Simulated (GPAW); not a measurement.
# ZnO (zincite): second-harmonic generation and kin

Wanted: χ(2) of ZnO (zincite) below and across the gap.

Method: DFT, LDA, plane-wave PAW (GPAW data sets), scalar-relativistic, independent-particle second-harmonic generation, in GPAW 26.7.0.

This is a report of a sequence of runs, with most program output left out.

## 1. The structure

Symmetry: P6_3mc, No. 186, hexagonal system. Conventional cell: a = 3.249 Å, b = 3.249 Å, c = 5.206 Å, α = 90.00°, β = 90.00°, γ = 120.00°. Nearest to Zn lie 4 O at 1.97 to 1.98 Å. Nearest to O lie 4 Zn at 1.97 to 1.98 Å. Farther neighbours and most contacts between anions are not listed.

As a file:

```cif
data_structure
_symmetry_space_group_name_H-M 'P6_3mc'
_symmetry_Int_Tables_number 186
_cell_length_a 3.2493
_cell_length_b 3.2493
_cell_length_c 5.2057
_cell_angle_alpha 90.000
_cell_angle_beta 90.000
_cell_angle_gamma 120.000
_cell_volume 47.60
loop_
_atom_site_label
_atom_site_type_symbol
_atom_site_symmetry_multiplicity
_atom_site_Wyckoff_symbol
_atom_site_fract_x
_atom_site_fract_y
_atom_site_fract_z
_atom_site_occupancy
Zn1 Zn 2 b 0.66667 0.33333 0.00000 1
O1 O 2 b 0.33333 0.66667 0.87901 1
```

## 2. Ground state

First the ground state: is it a metal or has it a gap?

This step: DFT, LDA, plane-wave PAW (GPAW data sets), scalar-relativistic, ground state (GPAW 26.7.0).

Input file gs.py:

```python
from ase import Atoms
from ase.dft.bandgap import bandgap
from gpaw import GPAW, PW, FermiDirac

atoms = Atoms(['Zn', 'Zn', 'O', 'O'],
              cell=[[3.249307999988, 0.000000000000, 0.000000000000],
                    [-1.624653999994, 2.813983272710, 0.000000000000],
                    [0.000000000000, 0.000000000000, 5.205709000000]],
              scaled_positions=[[0.666666666667, 0.333333333333, 0.000000000000],
                                [0.333333333333, 0.666666666667, 0.500000000000],
                                [0.333333333333, 0.666666666667, 0.879010000000],
                                [0.666666666667, 0.333333333333, 0.379010000000]],
              pbc=[True, True, True])
atoms.calc = GPAW(mode=PW(400), xc='LDA', kpts={'size': (9, 9, 5), 'gamma': True},
                  occupations=FermiDirac(0.05), maxiter=150, txt='gs.txt')
print('energy (eV)', atoms.get_potential_energy())
print('Fermi level (eV)', atoms.calc.get_fermi_level())
print('valence electrons', atoms.calc.get_number_of_electrons())
print('gap (eV)', bandgap(atoms.calc, output=None)[0])
print('direct gap (eV)', bandgap(atoms.calc, direct=True, output=None)[0])
atoms.calc.write('gs.gpw')
```

Launch:

```bash
$ OMP_NUM_THREADS=1 python gs.py
```

Wall time 16 s (1 thread of Arm Neoverse V2, shared host); peak memory 0.15 GiB.

Numbers from this step:

* energy: -18.00 eV
* Fermi energy: 3.865 eV
* gap on the k-mesh: 0.5712 eV
* direct gap on the mesh: 0.5712 eV
* electrons: 36

There is a gap, 0.57 eV on this mesh (points off the mesh can give less).

## 3. Momentum matrix elements

First the matrix elements, on the mesh without point-group folding.

This step: DFT, LDA, plane-wave PAW (GPAW data sets), scalar-relativistic, bands at fixed density, momentum matrix elements (GPAW 26.7.0).

Input file nlo.py:

```python
from ase.dft.bandgap import bandgap
from gpaw import GPAW, FermiDirac
from gpaw.nlopt.matrixel import make_nlodata

calc = GPAW('gs.gpw').fixed_density(kpts={'size': (10, 10, 6), 'gamma': False}, nbands=40, convergence={'bands': 34},
                                    occupations=FermiDirac(0.001), symmetry={'point_group': False, 'time_reversal': True}, txt='nlo.txt')
print('gap (eV)', bandgap(calc, output=None)[0])
print('direct gap (eV)', bandgap(calc, direct=True, output=None)[0])
print('top band over the Fermi level (eV)', min(calc.get_eigenvalues(kpt=k)[33] for k in range(len(calc.get_ibz_k_points()))) - calc.get_fermi_level())
calc.write('nlo.gpw', mode='all')
make_nlodata('nlo.gpw', ni=6, nf=34).write('mml.npz')
```

Launch:

```bash
$ OMP_NUM_THREADS=1 python nlo.py
```

It took 5.1 min on 1 thread; peak memory 0.42 GiB.

Numbers from this step:

* direct gap on the mesh: 1.063 eV

## 4. Second-harmonic generation

The second-order response, which needs sums over three bands.

This step: DFT, LDA, plane-wave PAW (GPAW data sets), scalar-relativistic, independent-particle second-harmonic generation (GPAW 26.7.0).

Input file shg.py:

```python
import numpy as np
from gpaw.mpi import world
from gpaw.nlopt.basic import NLOData
from gpaw.nlopt.shg import get_shg

nlodata = NLOData.load('mml.npz', comm=world)
w = np.linspace(0.05, 6, 121)
for pol in ['xxz', 'zxx', 'zzz']:
    x = get_shg(nlodata, freqs=w, eta=0.1, pol=pol, eshift=1.0, gauge='lg', out_name=f'shg_{pol}.npy')
    np.savetxt(f'shg_{pol}.txt', np.c_[w, x[1].real * 1e12, x[1].imag * 1e12], fmt='%.5g', header='eV, Re and Im chi(2) in pm/V')
```

Launch:

```bash
$ OMP_NUM_THREADS=1 python shg.py
```

The job ended after 87 s (1 thread; peak memory 0.11 GiB).

This step gave:

```
largest chi(2) component at low energy : 16.40 pm/V
largest chi(2) at a resonance          : 125.9 pm/V
```

Sum at mesh points, not converged in k. The |χ(2)(−2ω;ω,ω)| by pump photon energy:

```csv
pump photon energy (eV),xxz (pm/V),zxx (pm/V),zzz (pm/V)
0.25,13.0,17.5,2.55
0.50,15.1,21.9,2.44
0.75,21.2,36.3,2.11
1.00,43.1,109,23.8
1.25,19.5,56.9,39.9
1.50,10.8,2.86,32.2
1.75,5.39,3.91,19.3
2.00,6.48,10.7,14.9
2.25,6.79,3.75,25.7
2.50,3.32,8.91,19.1
2.75,4.08,5.86,15.4
3.00,2.58,10.2,23.6
3.25,4.54,10.4,21.2
3.50,7.42,6.55,19.9
3.75,4.19,9.49,22.6
4.00,8.28,5.27,24.3
4.25,5.45,16.6,34.3
4.50,10.6,10.8,22.3
4.75,14.8,12.0,36.6
5.00,10.5,6.90,49.7
5.25,16.7,12.9,35.5
5.50,8.16,7.60,34.6
5.75,10.2,11.4,19.8
6.00,27.0,17.4,9.89
```

## 5. Shift current

The shift current is the intrinsic part of the bulk photovoltaic effect.

This step: DFT, LDA, plane-wave PAW (GPAW data sets), scalar-relativistic, independent-particle shift current (GPAW 26.7.0).

Input file shift.py:

```python
import numpy as np
from ase.units import Ha
from gpaw.mpi import world
from gpaw.nlopt.basic import NLOData
from gpaw.nlopt.shift import get_shift

nlodata = NLOData.load('mml.npz', comm=world)
w = np.linspace(0.0, 8, 121)
for pol in ['xxz', 'zxx', 'zzz']:
    x = get_shift(nlodata, freqs=w, eta=0.2, pol=pol, eshift=1.0 / Ha, Etol=0.01, out_name=f'shift_{pol}.npy')
    np.savetxt(f'shift_{pol}.txt', np.c_[w, x[1].real * 1e6], fmt='%.5g', header='eV, sigma in uA/V^2')
```

Launch:

```bash
$ OMP_NUM_THREADS=1 python shift.py
```

The job ended after 2.5 s (1 thread; peak memory 0.11 GiB).

Numbers from this step:

| Quantity | Value |
| --- | --- |
| largest shift conductivity in size | 7.399 uA/V² |

Sum at mesh points, not converged in k. Shift-current conductivity against photon energy; values in uA/V²:

```csv
photon energy (eV),xxz,zxx,zzz
0.0,0,0,0
0.5,-4.3e-4,0.0113,-0.0204
1.0,0.00545,0.0299,-0.0569
1.5,0.0484,0.0899,-0.190
2.0,0.476,0.634,-1.53
2.5,0.679,0.296,-0.617
3.0,-0.0902,0.223,1.13
3.5,-0.137,0.154,0.974
4.0,-0.535,0.114,0.719
4.5,-0.758,0.112,1.01
5.0,-2.15,-0.558,0.700
5.5,-3.58,0.679,-0.761
6.0,-4.80,0.0161,-1.88
6.5,-5.43,3.60,-2.52
7.0,-6.01,3.54,-4.23
7.5,-4.96,2.88,-5.49
8.0,-3.78,3.03,-5.72
```

## 6. Scissors in SHG of 2 eV

A scissors shift moves all empty bands up rigidly, as a cheap stand-in for the quasiparticle correction.

This step: DFT, LDA, plane-wave PAW (GPAW data sets), scalar-relativistic, independent-particle second-harmonic generation (GPAW 26.7.0).

Input file shg.py:

```python
import numpy as np
from gpaw.mpi import world
from gpaw.nlopt.basic import NLOData
from gpaw.nlopt.shg import get_shg

nlodata = NLOData.load('mml.npz', comm=world)
w = np.linspace(0.05, 6, 121)
for pol in ['xxz', 'zxx']:
    x = get_shg(nlodata, freqs=w, eta=0.15, pol=pol, eshift=2.0, gauge='lg', out_name=f'shg_{pol}.npy')
    np.savetxt(f'shg_{pol}.txt', np.c_[w, x[1].real * 1e12, x[1].imag * 1e12], fmt='%.5g', header='eV, Re and Im chi(2) in pm/V')
```

Launch:

```bash
$ OMP_NUM_THREADS=1 python shg.py
```

The job ended after 58 s (1 thread; peak memory 0.11 GiB).

Read-outs, printed or worked out from the files:

| Quantity | Value |
| --- | --- |
| largest chi(2) component at low energy | 6.255 pm/V |
| largest chi(2) at a resonance | 46.81 pm/V |

Sum at mesh points, not converged in k. Table of |χ(2)(−2ω;ω,ω)| by pump photon energy:

```
pump photon energy (eV)  xxz (pm/V)  zxx (pm/V)
                    0.2        6.32        6.28
                    0.4        6.55        6.67
                    0.6        6.98        7.42
                    0.8        7.72        8.76
                    1.0        9.00        11.3
                    1.2        11.4        16.8
                    1.4        16.7        31.4
                    1.6        17.2        45.4
                    1.8        8.87        16.1
                    2.0        6.05        2.40
                    2.2        3.86        2.76
                    2.4        3.84        5.88
                    2.6        4.56        3.74
                    2.8        3.74        2.32
                    3.0        4.44        3.83
                    3.2        3.25        5.13
                    3.4        1.39        6.95
                    3.6        2.73        7.09
                    3.8        3.61        7.18
                    4.0        4.95        6.53
                    4.2        3.53        7.55
                    4.4        5.85        5.53
                    4.6        6.92        8.55
                    4.8        7.02        11.9
                    5.0        7.84        8.44
                    5.2        10.5        9.76
                    5.4        7.79        7.19
                    5.6        8.54        8.56
                    5.8        9.59        9.14
                    6.0        8.80        5.38
```

The low-energy χ(2) zxx goes from 16.4 to 6.17 pm/V, at about the same cost with the bands' step included (this step alone took 58 s, against 87 s).

## 7. What came out

```yaml
largest_chi_2_component_at_low_energy_second_harmonic_generation_zxx_scissors_1_ev: 16.4 pm/V
largest_shift_conductivity_in_size_shift_current_scissors_1_ev: 7.40 uA/V²
largest_chi_2_component_at_low_energy_scissors_in_shg_of_2_ev_xxz: 6.26 pm/V
```

In words: χ(2) at low energy, read on the largest component that both runs hold, moves in “scissors in SHG of 2 eV” (-62 %). The largest component at low energy is 16.4 pm/V with a scissors shift of 1 eV; the highest resonance of the components run reaches 126 pm/V on the program's fine grid, a height that hangs on mesh and broadening. Heights and fine structure depend on the k-mesh and the broadening typed. These are independent-particle sums without local fields or excitons; the scissors shift is typed, and χ(2) falls as the gap grows. Second-order sums converge slowly in k, and this mesh is coarse, so single components can be off by a large factor.

[Machine, clock and banner lines and Python warnings are left out of the logs.]

[Logs are printed without paths, hosts, clocks, repeated set-up lines and the standing remarks that a program may print on its own settings, such as how far it seeks lower states.]

[Hosts, paths, dates, database ids (printed as entryN), source tags and the programs' standing remarks are cut or masked in the printed files.]
